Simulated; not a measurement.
# Sn_C (0) in a 80-atom cell of MgB2C2 (Pnnm), part 2 of 2

How does the lattice of MgB2C2 (Pnnm) respond to Sn_C at charge 0, and which states lie at the filling edge? The model is a cell of 80 host atoms with 1 C taken out and 1 Sn put in.

Plane-wave PAW DFT, PBEsol; relaxation and single points of a defect supercell.

So far: Set-up; Geometry, PBEsol.

**3. Single point on the relaxed structure**

Level of this step: plane-wave PAW DFT, PBEsol; single point of a neutral defect supercell on the structure relaxed with PBEsol.

This run also reports how far each state near the gap is spread.

Input file q0.point/input.yaml:

```yaml
crystal:
  checkpoint: "../q0.relax.run"
  host: checkpoint
basis:
  ecutwfc: 420
  xc_grid: 2
hamiltonian:
  xc: pbesol
kpoints:
  mp_grid: { grid: [1, 1, 1], shift: [0.25, 0.25, 0.25] }
scf:
  occupations: { method: fixed }
  max_iter: 80
output:
  forces: true
  eigenvalues: true
  charged_corrections:
    epsilon: [10.49, 6.47, 9.37]
    static_epsilon: [15.98, 10.31, 13.23]
    defect_position: [0.497092, 0.282568, 0.625]
  eigenstates: { localisation: true }
  populations: true
  band_densities: [{ bands: [v1, v1] }, { bands: [c1, c1] }]
  write_density: true
  write_potential: true
  volumetric_format: npy
checkpoint:
  read: "../q0.relax.run"
  write: "../q0.point.run"
  compress: false
  write_wavefunctions: false
  write_every: 100000
```

Started as:

```
> dft run input.yaml --threads 2 --pin off --max-ram 3768MiB --backend cpu --events-out ev --progress --plain --runs-dir out
```

Numbers of over 12 decimals in the logs are rounded to 6 here.

The log of the run:

```text
[...]
crystal.checkpoint: the structure is that of <dir>, a `relax` run, at its step 15: its result, under pbesol at a charge of 0 e; 80 atoms read, 0 with a starting moment; crystal.structure_sha256 for this input is
[...]
Crystal: 80 atoms, lattice volume = 732.606 Å³
Basis set: ecut = 420 eV, 14317 PW (Γ), exchange–correlation on 120×120×150 points (8 copies of the dense FFT grid, shifted against one another)
Bands: 277, of which v1, the nominal top of the filled ones, is band 197 counted from 1 (196 counted from 0)
Symmetry: 1 space group operations
[...]
k-points: 1
[...]
Stability of the state it starts from, as read at its close in the unpolarized treatment: not read negative (Ritz values of 1 − χ₀K, real part plus size of imaginary part, from 1.1 to 1.6, by its mixing steps under no symmetry)
[...]
SCF iter   1: F=—  HF=-49079.951325 eV  |F-HF|=—  |Δ(HF+E_count)|=         —  Δρ=1.85e-6  dr2=4.40e-8  ethr=3.53e-11  ⟨swp⟩=3.0  Hψ=656  notcnv=0
[...]
SCF iter   2: F=-49079.951325 eV  HF=-49079.951325 eV  |F-HF|=2.78e-9  |Δ(HF+E_count)|=  1.38e-10  Δρ=1.00e-6  dr2=9.15e-9  ethr=1.12e-11  ⟨swp⟩=7.0  Hψ=1276  notcnv=0
SCF 1 converged in 2 iterations: F = -49079.951325 eV  dr2 = 9.15e-9
[...]
SCF converged after 2 iterations
Free energy (F): -49079.951325 eV
[...]
Internal energy: -49079.951325 eV  (E = F + TS)
E sigma→0 (E₀):  -49079.951325 eV
Fermi energy:    8.719467 eV
[...]
--- Forces (eV/Å), atoms counted from 1 ---
  atom   1  Mg     0.00002779    -0.00010357    -0.00094596
  atom   2  Mg    -0.00000493     0.00084207    -0.00004640
  [... 32 atoms left out ...]
  atom  35  C      0.00024021     0.00001881     0.00305399
  [... 6 atoms left out ...]
  atom  42  Mg     0.00131083    -0.00094741     0.00035927
  [... 1 atom left out ...]
  atom  44  Mg     0.00378856     0.00083093     0.00593417
  atom  45  B     -0.00428505     0.00465274     0.00153483
  [... 6 atoms left out ...]
  atom  52  B     -0.00034401     0.00438708    -0.00028616
  [... 2 atoms left out ...]
  atom  55  Sn    -0.01416689     0.01020620    -0.00874173
  [... 1 atom left out ...]
  atom  57  C      0.00440109     0.00116734     0.00353059
  [... 6 atoms left out ...]
  atom  64  Mg    -0.00161387    -0.00085466    -0.00438225
  [... 7 atoms left out ...]
  atom  72  B      0.00075571    -0.00303127     0.00440318
  [... 4 atoms left out ...]
  atom  77  C      0.00289549    -0.00086709    -0.00349846
  [... 3 atoms left out ...]
  max |Σ_I F_I| component: 6.58e-6 eV/Å
--- Band table (eV) ---
[...]
--- Löwdin populations: 80 sites ---
  site symbol       q [e]
     0     Mg      8.3133
     1     Mg      8.3100
  [... 32 atoms left out ...]
    34      C      4.5915
  [... 6 atoms left out ...]
    41     Mg      8.3482
  [... 1 atom left out ...]
    43     Mg      8.3451
    44      B      3.3782
  [... 6 atoms left out ...]
    51      B      3.3116
  [... 2 atoms left out ...]
    54     Sn     13.7579
  [... 1 atom left out ...]
    56      C      4.6604
  [... 6 atoms left out ...]
    63     Mg      8.3518
  [... 7 atoms left out ...]
    71      B      3.3135
  [... 4 atoms left out ...]
    76      C      4.6704
  [... 3 atoms left out ...]
  spilling = 0.005188 (of n_electrons = 394.000000)
--- Band densities, each state counted as filled ---
  window                                       electrons  max residual (eV)  cut levels
  bands: [v1, v1]                               2.000000             1.9e-9           0
  bands: [c1, c1]                               2.000000             3.7e-5           0
```

Elapsed: 20 s, on 2 threads of Arm Neoverse V1, shared host; peak memory 1.3 GiB.

States next to the filling edge at the first k-point, on the run's own zero (eigenstates.tsv). The participation number counts the atoms that a state is spread over, of 80; bands count from 0.

```csv
spin,band,energy (eV),occupation,participation,largest share on,share
both,191,7.692,2.00,38.7,C17,0.07
both,192,7.919,2.00,56.2,Sn55,0.04
both,193,7.964,2.00,35.1,C60,0.04
both,194,8.464,2.00,34.7,Sn55,0.09
both,195,8.534,2.00,23.7,Sn55,0.12
both,196,8.720,2.00,23.8,Sn55,0.11
both,197,9.727,0.00,52.8,B32,0.04
both,198,9.857,0.00,40.7,B25,0.06
both,199,9.980,0.00,53.6,B45,0.05
both,200,10.175,0.00,45.4,B11,0.06
both,201,10.336,0.00,53.5,B29,0.06
```

Under PBEsol at one point at (¼, ¼, ¼), the highest filled state is spread over 24 of 80 atoms, and the lowest empty one, 1.01 eV above it, is spread over 53 of 80 atoms.

Löwdin populations of the atoms near the centre, and their excess over far atoms of the same element, which can also hold differences between inequivalent host sites (the log counts sites from 0):

```csv
atom,distance from the centre (Å),electrons,excess
Sn55,1.22,13.758,-
B45,1.52,3.378,0.241
B52,1.95,3.312,0.175
B72,2.01,3.314,0.177
Mg42,2.13,8.348,0.034
C57,2.66,4.660,0.014
C77,2.68,4.670,0.024
Mg44,2.69,8.345,0.031
```

Smooth density of the highest filled band in the ab plane at fractional z = 0.625, through the centre, with atoms of Mg and B and C and Sn within 0.45 Å of it.

Ten steps, logarithmic in the rise over the least value, from '0' (0.00 × 1e-2 Å⁻³) to '9' (4.48 × 1e-2 Å⁻³), each cell a mean:
```
000001100000100012331000
000000000001100012332100
000000000001110001222100
000000000002221000111110
200000000002321000000012
420000000112331000000001
100000000023431000000000
000000000012332100111000
000000001111123211111100
000000011221002321211100
100001122333210221111111
210112333344432111100111
210112344444444321100001
000001333334433432100000
000001344422214333200000
000001355532158853210000
010001245543249972310010
221111234444436862310132
333211123444443433210134
123321112344444332210023
002221111223343322100011
000111100111222210000001
000112110011111000000000
000012110001100001110000
```
Columns run along a (8.5 Å), rows up along b (8.5 Å). Atoms in or near the plane, at fractional coordinates: Mg at (0.00, 0.50), Mg at (0.49, 0.04), B at (0.31, 0.41), B at (0.81, 0.90), B at (0.19, 0.09), B at (0.69, 0.59), C at (0.00, 0.22), C at (0.51, 0.74), Sn at (0.62, 0.31), C at (0.01, 0.77).

Smooth density of the lowest empty band in the ab plane at fractional z = 0.625, through the centre, with atoms of Mg and B and C and Sn within 0.45 Å of it.

Ten steps, logarithmic in the rise over the least value, from '0' (0.00 × 1e-2 Å⁻³) to '9' (2.72 × 1e-2 Å⁻³), each cell a mean:
```
013455420000123443377642
022333321000013466657641
233322110000013467875530
554321000001112356886202
665431000112321345676302
665421001234442234554215
532210001234442134443214
441000001222343134543202
333222222221134335544311
222334444321014544544320
211135666421112454223222
311114787632332244310123
323444699742355422220002
124567778753356542111122
113578997542245554201222
202568999632146545410123
421467888631136644432114
641356777631124532333334
542456666530233210123456
412467665420244432012456
212367765420234544322344
124556655421123444443333
124674333212101124555432
124566300002221102566542
```
Columns run along a (8.5 Å), rows up along b (8.5 Å). Atoms in or near the plane, at fractional coordinates: Mg at (0.00, 0.50), Mg at (0.49, 0.04), B at (0.31, 0.41), B at (0.81, 0.90), B at (0.19, 0.09), B at (0.69, 0.59), C at (0.00, 0.22), C at (0.51, 0.74), Sn at (0.62, 0.31), C at (0.01, 0.77).

Electrostatic potential energy in the ab plane at fractional z = 0.625, through the centre, with atoms of Mg and B and C and Sn within 0.45 Å of it. With pseudopotentials it is smooth inside the atoms' cores, unlike the true potential.

Ten even steps from '0' (-57 eV) to '9' (12 eV), each cell a mean:
```
999999999985357998546899
999999999998888998302799
999999999999999998511589
689999999988899999854675
059999999973479999988861
017999999961038999999972
337999999983017999999996
878999999998557778999999
999999999999988424899988
789999999999998301599877
268999999999999621589841
027998889999999876799840
016897436899988999999861
347897202799777789999986
888998511588779878999998
999999865798789987899999
799999998999779997899976
279999999999878997799951
038999999999987777899960
147778999999999888999985
777425899877899999999998
998301688731479999999999
999621589720048999999999
999876799850027999889999
```
Columns run along a (8.5 Å; values clipped at the 3rd and 97th percentile), rows up along b (8.5 Å). Atoms in or near the plane, at fractional coordinates: Mg at (0.00, 0.50), Mg at (0.49, 0.04), B at (0.31, 0.41), B at (0.81, 0.90), B at (0.19, 0.09), B at (0.69, 0.59), C at (0.00, 0.22), C at (0.51, 0.74), Sn at (0.62, 0.31), C at (0.01, 0.77).

From the caveats of place-levels on the PBEsol run of this state at one point at (¼, ¼, ¼), each cut to its opening words:

- charge 0: the far atoms show a dipole or second moment of the defect's charge, for which the correction takes or leaves out 0.135 eV: further moments aren't read, and [...]

**4. Summary of results**

```
charge                                                                 : 0
total moment                                                           : none, the run has no spin polarisation
energy gained in the first finished relaxation of this state as set up : 23.41 eV, from the randomly displaced start
largest displacement from the ideal sites                              : 1.22 Å
neighbours of Sn55                                                     : B 2.09, B 2.12, B 2.46, Mg 2.59, B 2.62, Mg 2.62 Å
move of Sn55 off its site                                              : 1.22 Å
highest filled state at the first k-point                              : spread over 24 of 80 atoms
lowest empty state at the first k-point                                : 1.01 eV above it, spread over 53 of 80 atoms
```

At charge 0 the cell relaxes by 23.41 eV from its start (a figure that depends in part on that start) in its first finished relaxation; after the last one (PBEsol) atoms stand up to 1.22 Å from the ideal sites; at the first k-point the highest filled state is spread over 24 of 80 atoms and the lowest empty one lies 1.01 eV above it. place-levels (PBEsol) holds charge 0 at 0 μB, and puts (+1/0) at 0.07 eV and (0/−1) at 1.21 eV above the valence top, with a gap of 1.22 eV. The energy fell by 23.405 eV from the randomly displaced start; against the sites as typed, Sn55 ends farthest off, by 1.22 Å, once the mean shift is taken out. Sn55 ends 1.22 Å from where it was put, so the defect's name tells the start alone. Keep in mind: one k-point off the zone centre stands for the whole zone; the images are only 8.5 Å apart; PBEsol makes the gap too small and tends to spread out bound carriers; spin–orbit coupling, which can matter with heavy atoms, is left out.

[Logs are printed without paths, hosts, clocks, repeated set-up lines and the standing remarks that a program may print on its own settings, such as how far it seeks lower states.]

[Hosts, paths, dates, database ids (printed as entryN), source tags and the programs' standing remarks are cut or masked in the printed files.]

[A defect's name tells the site on which it was built; relaxed atoms can leave that site.]

[For some hosts the program warned that the k-mesh of the response run may be too coarse for force constants and the static dielectric constant; such warnings are not shown here.]
